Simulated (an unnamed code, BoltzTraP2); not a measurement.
## Carriers in BaGaSnH

Wanted: the gap, valleys, effective masses and constant-relaxation-time transport of BaGaSnH.

Program: the unnamed code. Level of theory: DFT PBEsol, scalar-relativistic, plane waves, PAW. Results are calculated unless marked as measured.

Most raw output is cut from this account.

### 1. The structure

Symmetry: P3m1, No. 156, trigonal system. The conventional cell has a = 4.591 Å, b = 4.591 Å, c = 5.426 Å, α = 90.00°, β = 90.00°, γ = 120.00°. Ba has 3 H at 2.70 Å nearest. Ga has 1 H at 1.74 Å and 3 Sn at 2.74 Å nearest. Nearest to Sn lie 3 Ga at 2.74 Å. Nearest to H lie 1 Ga at 1.74 Å and 3 Ba at 2.70 Å. Farther neighbours are not listed.

### 2. A first look on a coarse mesh

A cheap first run: it tells metal from semiconductor and sets the mesh and the occupations of what follows.

File input.yaml:

```yaml
crystal:
  lattice:
    - [4.5914, 0.0, 0.0]
    - [-2.2957, 3.976269, 0.0]
    - [0.0, 0.0, 5.4257]
  atoms:
    - { symbol: Ba, position: [0.333333, 0.666667, 0.0] }
    - { symbol: Ga, position: [0.0, 0.0, 0.5877] }
    - { symbol: Sn, position: [0.666667, 0.333333, 0.4594] }
    - { symbol: H, position: [0.0, 0.0, 0.9092] }
kpoints:
  mp_grid: { grid: [6, 6, 4] }
hamiltonian:
  xc: pbesol
scf:
  occupations: { method: gaussian, width: 0.1 }
output:
  forces: true
  stress: true
  eigenvalues: true
```

The run is started by

```sh
dft run input.yaml --threads 2 --pin off --max-ram 5120MiB --backend cpu --events-out ev --progress --plain --runs-dir out
```

Run time: 1.2 s. Hardware: 2 threads of AMD EPYC 9R45, shared host; peak memory 0.44 GiB; 2.2 s of CPU time.

A gap read on the k-mesh alone can miss the band edges.

This step gave:

| Property | Result |
| --- | --- |
| free energy | -15573.3975 eV |
| energy at zero smearing | -15573.3971 eV |
| smearing term TS | 9.43e-4 eV |
| pressure | -2.278 GPa |
| energy per atom | -3893.3493 eV |
| volume per atom | 24.76 Å³ |
| VBM k | 0, 0, -0.5 |
| CBM k | 0, 0, -0.5 |
| gap on the ground-state mesh | 0.07355 eV |
| direct gap on the ground-state mesh | 0.07355 eV |

The cell starts stretched (-2.3 GPa), and the mesh shows a gap of 0.07 eV.

### 3. Relaxing the structure

Band edges move by tens of meV for each per cent of volume, so cell and ions are relaxed before anything is read from the bands.

input.yaml, the sections that differ from step 2:

```yaml
kpoints:
  mp_grid: { grid: [9, 9, 8] }
scf:
  occupations: { method: gaussian, width: 0.01 }
output:
  forces: true
  stress: true
  eigenvalues: true
  write_density: true
  write_potential: true
  elf: true
  volumetric_format: npy
relax:
  adjacent_minimum: "off"
  f_tol: 0.005
  max_steps: 80
  cell: { stress_tol: 0.05 }
# crystal, hamiltonian: as in step 2
```

The job ended after 30 s (2 threads; peak memory 0.57 GiB).

Step by step:

| step | energy less that of the first step (eV) | largest force component (eV/Å) | pressure (GPa) | volume (Å³) |
| --- | --- | --- | --- | --- |
| 1 | 0.0000 | 0.0326 | -2.28 | 99.06 |
| 2 | -0.0008 | 0.4958 | 1.69 | 89.52 |
| 3 | -0.0343 | 0.2562 | -0.26 | 94.13 |
| 4 | -0.0477 | 0.0903 | 0.20 | 92.32 |
| 5 | -0.0488 | 0.0379 | -0.01 | 92.82 |
| 6 | -0.0490 | 0.0081 | 0.02 | 92.58 |
| 7 | -0.0490 | 0.0022 | 0.00 | 92.69 |
| 8* | -0.0478 | 0.0027 | 0.00 | 92.69 |

Relaxation steps marked * repeat the geometry before them on a plane-wave basis chosen anew for their cell, so energy and pressure can jump there. Relaxation step 2 was tried and not accepted.

The run keeps the 6 symmetry operations that it works with, so distortions that break them were not tested.

| conventional cell, symmetrised | before | after | change |
| --- | --- | --- | --- |
| a (Å) | 4.591 | 4.530 | -1.3 % |
| b (Å) | 4.591 | 4.530 | -1.3 % |
| c (Å) | 5.426 | 5.215 | -3.9 % |
| volume (Å³/atom) | 24.76 | 23.17 | -6.4 % |

The atoms that moved most (Å, as changes of fractional coordinates times the final cell):

| atom | dx | dy | dz | length |
| --- | --- | --- | --- | --- |
| H4 | 0.000 | 0.000 | 0.033 | 0.033 |
| Ga2 | 0.000 | 0.000 | -0.022 | 0.022 |
| Sn3 | 0.000 | 0.000 | -0.013 | 0.013 |

This step gave:

| Item | Value |
| --- | --- |
| free energy | -15573.4589 eV |
| pressure | -0.002870 GPa |
| energy per atom | -3893.3647 eV |
| volume per atom | 23.17 Å³ |
| gap on the ground-state mesh | 0.3182 eV |
| direct gap on the ground-state mesh | 0.3182 eV |

ELF in the ac plane at fractional y = 0.000, with atoms of Ga and H within 0.2 Å of it. It is the smooth field of the valence electrons, not physical close to the nuclei.

Ten even steps from '_' (0.49 × 1e-1) to '@' (9.96 × 1e-1), each cell a mean:
```
@@@@##..__..----::____==@@@@
@@@@%%::____..::..____==@@@@
%%%%**::______________--##%%
------::..________....::----
....::::--::::::::----::::..
____::--====------====::..__
..__..--====----==++==::..__
____::--++==------====--..__
..::::======------====--::..
::::--======------====--::::
::::::----------------::::::
..........::::::::::........
____________....____________
::..________....__________..
##**::____..::--::______--**
@@@@++____..--==--..__::##@@
```
Columns run along a (4.5 Å), rows up along c (5.2 Å). Atoms in or near the plane, at fractional coordinates: Ga at (0.00, 0.58), H at (0.00, 0.92).

Valence density in the ac plane at fractional y = 0.000, with atoms of Ga and H within 0.2 Å of it. It is the smooth field of the valence electrons, not physical close to the nuclei.

Ten steps, logarithmic in the rise over the least value, from '_' (0 e/Å³) to '@' (40 e/Å³), each cell a mean:
```
::..____________________..::
--::____________________..::
::..____________________....
....____________________....
==--..__________________::--
%%**::..______________..--##
@@##--..______________..==%%
##++::..______________..--**
--::..__________________..::
..__________________________
____________________________
____________________________
____________________________
____________________________
____________________________
..________________________..
```
Columns run along a (4.5 Å), rows up along c (5.2 Å). Atoms in or near the plane, at fractional coordinates: Ga at (0.00, 0.58), H at (0.00, 0.92).

Electrostatic potential energy in the ac plane at fractional y = 0.000, with atoms of Ga and H within 0.2 Å of it. With pseudopotentials it is smooth inside the atoms' cores, unlike the true potential.

Values in eV, 16 rows by 14 columns, each cell a mean:
```
-14  -2   9  10   8   6   5   4   5   7   9  10   7  -9
-14  -2   9  10   9   8   6   6   7   8  10  10   7  -8
 -2   5   9  10  10   9   8   8   9   9  10  10   8   3
 -3   1   6   9  10  10  10  10  10  10  10   8   4  -1
-13 -11  -3   7  10  11  11  11  11  10   9   4  -7 -13
-14 -14 -10   4   9  10  10  10  10  10   8  -2 -13 -14
-14 -14 -12   2   9  10   9   9   9  10   7  -4 -14 -14
-14 -14  -8   5   9   9   8   8   8   9   8   0 -12 -14
-12  -9   0   8   9   9   8   7   8   9   9   5  -4 -10
  2   4   8  10  10   9   8   8   8  10  10   9   6   3
  9  10  11  11  11  10   9   9   9  10  11  11  10  10
 11  12  12  11  11  10   9   9  10  10  11  12  12  11
 12  12  12  11  11  10   9   9   9  10  11  12  12  12
 12  12  12  11  10   8   7   7   8   9  10  11  12  12
 11  11  11  10   9   7   5   5   6   8   9  11  11  11
  5   9  10  10   8   6   4   4   5   7   9  10  10   7
```
Columns run along a (4.5 Å; values clipped at the 3rd and 97th percentile), rows up along c (5.2 Å). Atoms in or near the plane, at fractional coordinates: Ga at (0.00, 0.58), H at (0.00, 0.92).

### 4. Tight relaxation

The runs that follow take small differences, which need a base closer to rest than an ordinary relaxation gives.

File input.yaml:

```yaml
crystal:
  lattice:
    - [4.5302314364, 0.0, 0.0]
    - [-2.2651157182, 3.9232955089, 0.0]
    - [0.0, 0.0, 5.2150466785]
  atoms:
    - { symbol: Ba, position: [0.3333333333, 0.6666666667, 0.0002650241] }
    - { symbol: Ga, position: [0.0, 0.0, 0.5835485067] }
    - { symbol: Sn, position: [0.6666666667, 0.3333333333, 0.4569774469] }
    - { symbol: H, position: [0.0, 0.0, 0.9155090222] }
kpoints:
  mp_grid: { grid: [9, 9, 8] }
hamiltonian:
  xc: pbesol
scf:
  occupations: { method: fixed }
output:
  forces: true
  stress: true
  eigenvalues: true
relax:
  adjacent_minimum: "off"
  f_tol: 0.001
  max_steps: 60
  cell: { stress_tol: 0.01 }
```

Elapsed: 16 s, on 2 threads; peak memory 0.55 GiB; 31 s of CPU time.

Little changed from the start: no atom moved by 0.005 Å and no cell edge by 0.1 %.

This step gave:

| Property | Result |
| --- | --- |
| pressure | 4.84e-4 GPa |
| gap on the ground-state mesh | 0.3184 eV |
| direct gap on the ground-state mesh | 0.3184 eV |

### 5. Band mesh and path

A mesh of 18×18×12 points at fixed density shows where the extrema lie and feeds the interpolation.

File input.yaml:

```yaml
crystal:
  lattice:
    - [4.5301832398, 0.0, 0.0]
    - [-2.2650916199, 3.9232537694, 0.0]
    - [0.0, 0.0, 5.2148442122]
  atoms:
    - { symbol: Ba, position: [0.3333333333, 0.6666666667, 0.0002372044] }
    - { symbol: Ga, position: [0.0, 0.0, 0.5836144241] }
    - { symbol: Sn, position: [0.6666666667, 0.3333333333, 0.4569176368] }
    - { symbol: H, position: [0.0, 0.0, 0.9155307346] }
kpoints:
  mp_grid: { grid: [9, 9, 8] }
  band_path:
    path:
      - [[0.0, 0.0, 0.0], [0.5, 0.0, 0.0], [0.33333333, 0.33333333, 0.0], [0.0, 0.0, 0.0], [0.0, 0.0, 0.5], [0.5, 0.0, 0.5], [0.33333333, 0.33333333, 0.5], [0.0, 0.0, 0.5]]
      - [[0.5, 0.0, 0.5], [0.5, 0.0, 0.0]]
      - [[0.33333333, 0.33333333, 0.5], [0.33333333, 0.33333333, 0.0]]
    npoints: 8
hamiltonian:
  xc: pbesol
scf:
  occupations: { method: gaussian, width: 0.01 }
  n_extra_bands: 10
output:
  eigenvalues: true
  boltztrap: { nscf_kmesh: [18, 18, 12] }
checkpoint:
  read: start.run
  write: ck
  compress: false
  write_wavefunctions: false
  write_every: 100000
```

Wall time 16 s (2 threads); peak memory 0.79 GiB; 31 s of CPU time.

The electronic bands at the labelled points (eV, zero at the Fermi level of the run; v1 is the highest filled band, c1 the lowest empty one):

| point | v4 | v3 | v2 | v1 | c1 | c2 | c3 | c4 |
| --- | --- | --- | --- | --- | --- | --- | --- | --- |
| Γ | -4.63 | -1.36 | -0.75 | -0.75 | 0.47 | 2.98 | 2.98 | 3.31 |
| halfway | -5.24 | -2.60 | -1.10 | -1.03 | 0.92 | 2.35 | 2.59 | 2.78 |
| M | -6.74 | -3.33 | -1.43 | -0.89 | 0.39 | 1.59 | 2.61 | 2.98 |
| halfway | -6.67 | -3.29 | -2.47 | -0.93 | 0.74 | 1.89 | 3.04 | 3.90 |
| K | -6.85 | -3.42 | -2.97 | -0.99 | 0.61 | 2.37 | 3.19 | 4.79 |
| halfway | -5.41 | -2.65 | -1.80 | -1.00 | 1.59 | 1.86 | 2.37 | 3.04 |
| Γ | -4.63 | -1.36 | -0.75 | -0.75 | 0.47 | 2.98 | 2.98 | 3.31 |
| halfway | -5.20 | -0.99 | -0.51 | -0.51 | 0.63 | 1.87 | 1.87 | 2.73 |
| A | -5.81 | -0.25 | -0.16 | -0.16 | 0.16 | 1.22 | 1.22 | 2.27 |
| halfway | -5.47 | -3.19 | -1.37 | -1.17 | 1.21 | 2.53 | 2.64 | 3.77 |
| L | -6.10 | -3.83 | -1.98 | -1.31 | 1.43 | 3.10 | 3.73 | 4.75 |
| halfway | -6.39 | -3.75 | -2.29 | -1.14 | 2.23 | 3.00 | 3.79 | 4.04 |
| H | -7.06 | -3.67 | -2.50 | -0.96 | 2.65 | 3.41 | 3.44 | 4.14 |
| halfway | -5.50 | -3.44 | -1.79 | -1.12 | 1.62 | 2.71 | 3.03 | 3.33 |
| A | -5.81 | -0.25 | -0.16 | -0.16 | 0.16 | 1.22 | 1.22 | 2.27 |
| jump to L | -6.10 | -3.83 | -1.98 | -1.31 | 1.43 | 3.10 | 3.73 | 4.75 |
| halfway | -6.43 | -3.52 | -1.73 | -1.14 | 0.69 | 2.16 | 3.43 | 4.01 |
| M | -6.74 | -3.33 | -1.43 | -0.89 | 0.39 | 1.59 | 2.61 | 2.98 |
| jump to H | -7.06 | -3.67 | -2.50 | -0.96 | 2.65 | 3.41 | 3.44 | 4.14 |
| halfway | -6.99 | -3.38 | -3.00 | -0.98 | 1.86 | 3.11 | 3.44 | 3.92 |
| K | -6.85 | -3.42 | -2.97 | -0.99 | 0.61 | 2.37 | 3.19 | 4.79 |

The path shows a direct gap of 0.32 eV (valence top at A, conduction bottom at A).

### 6. Curvature at the band edges

The curvature is taken from levels at small steps around each extremum, in 13 directions and at two step lengths.

input.yaml, the sections that differ from step 5:

```yaml
kpoints:
  mp_grid: { grid: [9, 9, 8] }
output:
  eigenvalues: true
  eigenstates:
    kpoints:
      - [0.0, 0.0, -0.5]
      - [0.005768008, -0.002884004, -0.5]
      - [0.0, 0.004995242, -0.5]
      - [0.0, 0.0, -0.493360254]
      - [0.004078598, 0.00149287, -0.5]
      - [0.004078598, -0.005571468, -0.5]
      - [0.004078598, -0.002039299, -0.495304991]
      - [0.004078598, -0.002039299, -0.504695009]
      [... 204 more points cut here ...]
# crystal, hamiltonian, scf, checkpoint: as in step 5
```

It took 10 s on 2 threads; peak memory 0.61 GiB; 20 s of CPU time.

This step gave:

| Property | Result |
| --- | --- |
| gap | 0.3184 eV |
| least direct gap at the extrema | 0.3184 eV |

Principal masses from central differences at 0.008 and 0.03 1/Å; none where several bands meet, where no mass tensor could be fitted or where the gap at the point is too small for a parabola. Band extrema:

| band | point | k1 | k2 | k3 | valleys in the zone | degeneracy | E - E_VBM (eV) | direct gap there (eV) | m1 (m_e) | m2 (m_e) | m3 (m_e) | DOS mass of one valley (m_e) | conductivity mass (m_e) | non-parabolicity (1/eV) |
| --- | --- | --- | --- | --- | --- | --- | --- | --- | --- | --- | --- | --- | --- | --- |
| conduction | A | 0 | 0 | -0.5 | 1 | 1 | 0.3184 | 0.3184 | 0.0186 | 0.0186 | 0.128 | 0.0354 | 0.026 | 3.1 |
| conduction | M | 0 | -0.5 | 0 | 3 | 1 | 0.5462 | 1.28 | 0.115 | 0.512 | 6.97 | 0.742 | 0.277 | 0.49 |
| conduction | Γ | 0 | 0 | 0 | 1 | 1 | 0.6318 | 1.221 | 0.108 | 0.108 | 1.16 | 0.238 | 0.155 | 0.56 |
| valence | A | 0 | 0 | -0.5 | 1 | 2 | 0 | 0.3184 | - | - | - | - | - | - |

Cartesian directions of the cell. Directional masses, by row:

| band | point | branch from the edge | offset from the edge (eV) | m along 100 (m_e) | m along 010 (m_e) | m along 001 (m_e) | m along 110 (m_e) | m along 101 (m_e) | m along 011 (m_e) | m along 111 (m_e) |
| --- | --- | --- | --- | --- | --- | --- | --- | --- | --- | --- |
| conduction | A | 1 | 0 | 0.0186 | 0.0186 | 0.136 | 0.0186 | 0.0323 | 0.0324 | 0.0259 |
| conduction | M | 1 | 0 | 0.115 | 0.935 | 0.987 | 0.204 | 0.205 | 6.84 | 0.333 |
| conduction | Γ | 1 | 0 | 0.108 | 0.108 | 1.16 | 0.108 | 0.197 | 0.197 | 0.155 |
| valence | A | 1 | 0 | 0.193 | 0.192 | 0.58 | 0.193 | 0.294 | 0.419 | 0.211 |
| valence | A | 2 | 0 | 0.0208 | 0.0208 | 0.58 | 0.0208 | 0.0395 | 0.0381 | 0.0309 |
| valence | A | 3 | 0.0904 | 0.0724 | 0.0723 | 0.132 | 0.0723 | 0.0935 | 0.0928 | 0.0856 |

The band alignment (eV, zero at the valence-band maximum):

|  | energy (eV) |
| --- | --- |
| conduction A | 0.32 |
| conduction M | 0.55 |
| conduction Γ | 0.63 |
| valence A | 0.00 |
| valence A | 0.00 |
| valence A | -0.09 |

The refined gap is 0.318 eV, within a few meV of the value on the ground-state mesh. Spin–orbit coupling is left out, and with these heavy atoms it can move the edges and change the masses.

[end of part 1 of 2]

[Launcher and loader lines and one remark on files are left out of these logs.]

[Logs are printed without paths, hosts, clocks, repeated set-up lines and the standing remarks that a program may print on its own settings, such as how far it seeks lower states.]

[Hosts, paths, dates, database ids (printed as entryN), source tags and the programs' standing remarks are cut or masked in the printed files.]
